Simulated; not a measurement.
# Counting the infrared and Raman frequencies of CeO₂ from the symmetry of its sites

Ceria is used as an oxygen-ion conductor and as a catalyst support, and its vibrational spectra are often searched for bands that betray vacancies or dopants. A band can be called extra only when it is known how many the perfect crystal allows. The question here is how the zone-centre vibrations divide among the irreducible representations of $O_h$, and how many distinct optical frequencies can appear in first-order infrared absorption and in first-order Raman scattering.

The count needs the number of atoms in the primitive cell, the order of the point group, the occupied sites and two tables of characters. The computed frequency among the data serves only for the comparison at the end.

| quantity | symbol | value | unit | origin |
| --- | --- | --- | --- | --- |
| atoms in the primitive cell | $N$ | 3 | – | from the cell |
| order of the point group | $h$ | 48 | – | from the cell's symmetry |
| computed frequency of the T₂g mode nearest the measured line | $\tilde\nu_1$ | 434.5 | cm⁻¹ | computed [1] |

[1] Computed: unnamed code, DFT PBEsol, scalar-relativistic, plane waves, PAW.

Occupied sites (from the relaxed cell by a symmetry search):

| element | Wyckoff letter | site symmetry | atoms in the primitive cell |
| --- | --- | --- | --- |
| Ce | a | m-3m | 1 |
| O | c | -43m | 2 |

Classes of the factor group: size g, atoms N_R that an operation of the space group leaves in place up to a lattice translation, character of a polar vector, their product, and the character of a symmetric second-rank tensor [χᵥ(R)² + χᵥ(R²)]/2 (from the cell's symmetry operations):

| class | g | N_R | χᵥ | N_R χᵥ | χ of the tensor |
| --- | --- | --- | --- | --- | --- |
| E | 1 | 3 | 3 | 9 | 6 |
| C₃ | 8 | 3 | 0 | 0 | 0 |
| C₂ | 6 | 1 | −1 | −1 | 2 |
| C₄ | 6 | 1 | 1 | 1 | 0 |
| C₄² | 3 | 3 | −1 | −3 | 2 |
| i | 1 | 1 | −3 | −3 | 6 |
| S₄ | 6 | 3 | −1 | −3 | 0 |
| S₆ | 8 | 1 | 0 | 0 | 0 |
| σh | 3 | 1 | 1 | 1 | 2 |
| σd | 6 | 3 | 1 | 3 | 2 |

Character table of Oh, with the number of times that each representation occurs in the vector and in the symmetric tensor (pure mathematics):

| irrep | E | C₃ | C₂ | C₄ | C₄² | i | S₄ | S₆ | σh | σd | in vector | in tensor |
| --- | --- | --- | --- | --- | --- | --- | --- | --- | --- | --- | --- | --- |
| A₁g | 1 | 1 | 1 | 1 | 1 | 1 | 1 | 1 | 1 | 1 | 0 | 1 |
| A₂g | 1 | 1 | −1 | −1 | 1 | 1 | −1 | 1 | 1 | −1 | 0 | 0 |
| Eg | 2 | −1 | 0 | 0 | 2 | 2 | 0 | −1 | 2 | 0 | 0 | 1 |
| T₁g | 3 | 0 | −1 | 1 | −1 | 3 | 1 | 0 | −1 | −1 | 0 | 0 |
| T₂g | 3 | 0 | 1 | −1 | −1 | 3 | −1 | 0 | −1 | 1 | 0 | 1 |
| A₁u | 1 | 1 | 1 | 1 | 1 | −1 | −1 | −1 | −1 | −1 | 0 | 0 |
| A₂u | 1 | 1 | −1 | −1 | 1 | −1 | 1 | −1 | −1 | 1 | 0 | 0 |
| Eu | 2 | −1 | 0 | 0 | 2 | −2 | 0 | 1 | −2 | 0 | 0 | 0 |
| T₁u | 3 | 0 | −1 | 1 | −1 | −3 | −1 | 0 | 1 | 1 | 1 | 0 |
| T₂u | 3 | 0 | 1 | −1 | −1 | −3 | 1 | 0 | 1 | −1 | 0 | 0 |

## A student's solution (contains a mistake)

> The displacements of the atoms have the character $N_R\chi_v$. Reducing it, class by class and without the zero terms, I find
>
> $$n(T_{2g})=\frac{27-6-6+9-9+18-3+18}{48}=1,$$
>
> $$n(T_{1u})=\frac{27+6+6+9+9+18+3+18}{48}=2.$$
>
> Both representations are threefold, so they hold $3\times1+3\times2=9=3N$ displacements and nothing is missing.
>
> $T_{1u}$ occurs in the vector and is infrared active. $T_{2g}$ occurs in the symmetric tensor and is Raman active. Therefore $N_{\rm IR}=2$ and $N_{\rm R}=1$.

## Rigid translations are not optical modes

*Comments of a tutor.* The reduction is right, but the infrared count is wrong. Three of the $3N$ modes are translations of the whole crystal. They have zero frequency at $q=0$ and transform as a polar vector, which in this group is $T_{1u}$. One of the two $T_{1u}$ sets is therefore acoustic and gives no absorption line.

The student's check could not catch this, because it compares all modes with $3N$. The check that was needed concerns the optical modes alone, which must number $3N-3=6$. The student's two infrared and one Raman frequencies, each threefold, would need 9.

## From the equation of motion to the characters

In the harmonic approximation the zone-centre modes obey

$$D(\mathbf q=0)\,\mathbf e=\omega^2\mathbf e ,$$

where $D$ is the mass-weighted matrix of force constants. Setting $q=0$ is justified because the wavelength of the light is very long compared with the cell. $D$ commutes with every operation of the factor group, which is isomorphic to the point group, so the modes of one frequency span an irreducible representation, accidental coincidences aside.

An operation $R$ moves atoms and rotates their displacements. An atom sent to a different site of the cell contributes only off the diagonal. An atom sent to itself, or to a lattice translate of itself, contributes the trace of the rotation matrix. Hence

$$\chi(R)=N_R\,\chi_v(R),\qquad \chi_v(R)=\pm1+2\cos\theta ,$$

with the upper sign for proper and the lower for improper operations. For an improper operation, $\theta$ is the angle of the rotation that is combined with a reflection in the plane normal to its axis. Orthogonality of the characters then gives

$$n_i=\frac1h\sum_{\rm classes} g\,\chi_i\,N_R\chi_v .$$

First-order absorption requires a dipole moment linear in the displacement, so the mode must occur in the vector. First-order Raman scattering requires a polarizability linear in the displacement; away from resonance this is a symmetric tensor, and the mode must occur in it.

## The count, with the translations removed

The classes $C_3$ and $S_6$ drop out because $\chi_v=0$. The others, in the order of the table, give

$$\begin{aligned}
n(T_{2g})=\tfrac{1}{48}\big[&1\cdot3\cdot9+6\cdot1\cdot(-1)+6\cdot(-1)\cdot1+3\cdot(-1)\cdot(-3)\\
&+1\cdot3\cdot(-3)+6\cdot(-1)\cdot(-3)+3\cdot(-1)\cdot1+6\cdot1\cdot3\big]=1,
\end{aligned}$$

$$\begin{aligned}
n(T_{1u})=\tfrac{1}{48}\big[&1\cdot3\cdot9+6\cdot(-1)\cdot(-1)+6\cdot1\cdot1+3\cdot(-1)\cdot(-3)\\
&+1\cdot(-3)\cdot(-3)+6\cdot(-1)\cdot(-3)+3\cdot1\cdot1+6\cdot1\cdot3\big]=2.
\end{aligned}$$

These exhaust the 9 degrees of freedom, so no other representation occurs:

$$\Gamma_{3N}=T_{2g}+2T_{1u},\qquad \Gamma_{\rm opt}=T_{2g}+T_{1u}.$$

The active frequencies are

$$N_{\rm IR}=2-1=1,\qquad N_{\rm R}=1 .$$

The optical modes now number $3+3=6$, as they must. The crystal has an inversion centre, so no mode appears in both spectra, and here none is silent in both.

The infrared count refers to transverse modes. In a polar crystal the macroscopic electric field lifts the longitudinal partner of $T_{1u}$ to a higher frequency, but transverse light does not absorb there in first order.

## The motions behind the labels

Symmetry also fixes the patterns of motion. Cerium sits on an inversion centre and must be at rest in any even mode, so in $T_{2g}$ the two oxygens move against each other. In the optical $T_{1u}$ mode cerium moves against both oxygens together.

A phonon calculation by finite displacements, with the PBEsol functional, shows both patterns. Its starting structure came from the Crystallography Open Database.

The runs behind the computed values (settings):

| task | program | k mesh | q mesh or supercell | cutoff | occupations | volume an atom (Å³) | gap on the mesh (eV) |
| --- | --- | --- | --- | --- | --- | --- | --- |
| phonons by finite displacements | unnamed code | 6×6×6 | 6×6×6 | 420 eV | fixed | 13.108 | 2.11 |

Computed optical modes, labelled afterwards from the symmetry of their eigenvectors, with infrared intensity (computed: unnamed code, DFT PBEsol, scalar-relativistic, plane waves, PAW):

| frequency (cm⁻¹) | label | share of the kinetic energy | intensity ((D/Å)²/u) |
| --- | --- | --- | --- |
| 276.9 | T₁u | Ce 19 %, O 81 % | 88.34 |
| 434.5 | T₂g | O 100 % | 0 |

The division of the kinetic energy in $T_{1u}$ follows from the masses alone. Cerium and the oxygen pair carry equal and opposite momenta, so their energies stand in the inverse ratio of their masses.

| quantity | model | reference value | unit | model less reference |
| --- | --- | --- | --- | --- |
| number of T₁u representations, against the labels of the computed eigenvectors (acoustic modes included) | 2 | 2 (a) | – | 0 |
| number of T₂g representations, against the labels of the computed eigenvectors (acoustic modes included) | 1 | 1 (a) | – | 0 |
| infrared-active optical frequencies, against computed modes with an intensity above 0.001 (D/Å)²/u | 1 | 1 (a) | – | 0 |
| computed frequency, against the measured line (F2g) | 434.5 | 465 (b) | cm⁻¹ | −30 (−6.6 %) |

(a) Full calculation, as in [1].

(b) Measured: "Tunable transport property of oxygen ion in metal oxide thin film: Impact of electrolyte orientation on conductivity" (2017, PubMed Central 5471214); Raman spectroscopy; bulk undoped ceria, literature value; Literature value for bulk CeO2, quoted as reference for the film's shift; not measured in this work.

## What the agreement and the miss say about ceria

The agreement of the counts was bound to occur, since the calculation uses the same structure and hence the same symmetry. It confirms the bookkeeping and says nothing about the forces.

The frequency does test them. The computed $T_{2g}$ value is 6.6 % below the measured Raman line, whose label F₂g is another name for T₂g. That reference is a literature value for undoped bulk ceria, quoted in a study of thin films and not measured there. Because only oxygen moves, $\omega^2$ is a force constant divided by the oxygen mass, and the miss means a restoring force too weak by roughly 13 %.

The volume does not explain it. The relaxed cell is slightly smaller than the measured one, and a smaller cell stiffens this mode. Nor does the neglect of temperature: warming usually softens such a mode, so including it would be expected to widen the gap. By this argument most of the miss lies in the computed force constants at given volume.

A plausible cause, though only a conjecture, is the electronic response of the Ce–O bond. The computed gap of 2.11 eV, between filled oxygen 2p and empty cerium 4f states, is well below the measured one. States that mix too easily follow the moving oxygens too readily and soften the restoring force. The numerical settings may also contribute; no convergence series is used here to separate their share.

Perfect ceria thus has one first-order infrared frequency and one first-order Raman frequency, and in the Raman mode only the oxygens move. Away from resonance, any further vibrational Raman band must come from second-order scattering, from defects or disorder, or from another phase.

Wall times in the study that this comes from, which may hold more runs than are used here (PBEsol, CeO2, cutoff 420 eV), all on 16 threads of Arm Neoverse N1, shared host:

| run | atoms | k-mesh | q-mesh | third-order supercell | dense mesh | wall time |
| --- | --- | --- | --- | --- | --- | --- |
| cell relaxation | 3 | 10×10×10 | – | – | – | 2.5 s |
| cell relaxation | 3 | 12×12×12 | – | – | – | 2.7 s |
| finite-displacement phonons and thermal conductivity | 3 in the unit cell | 6×6×6 | 6×6×6 | 3×3×3 | 19×19×19 | 29 min |
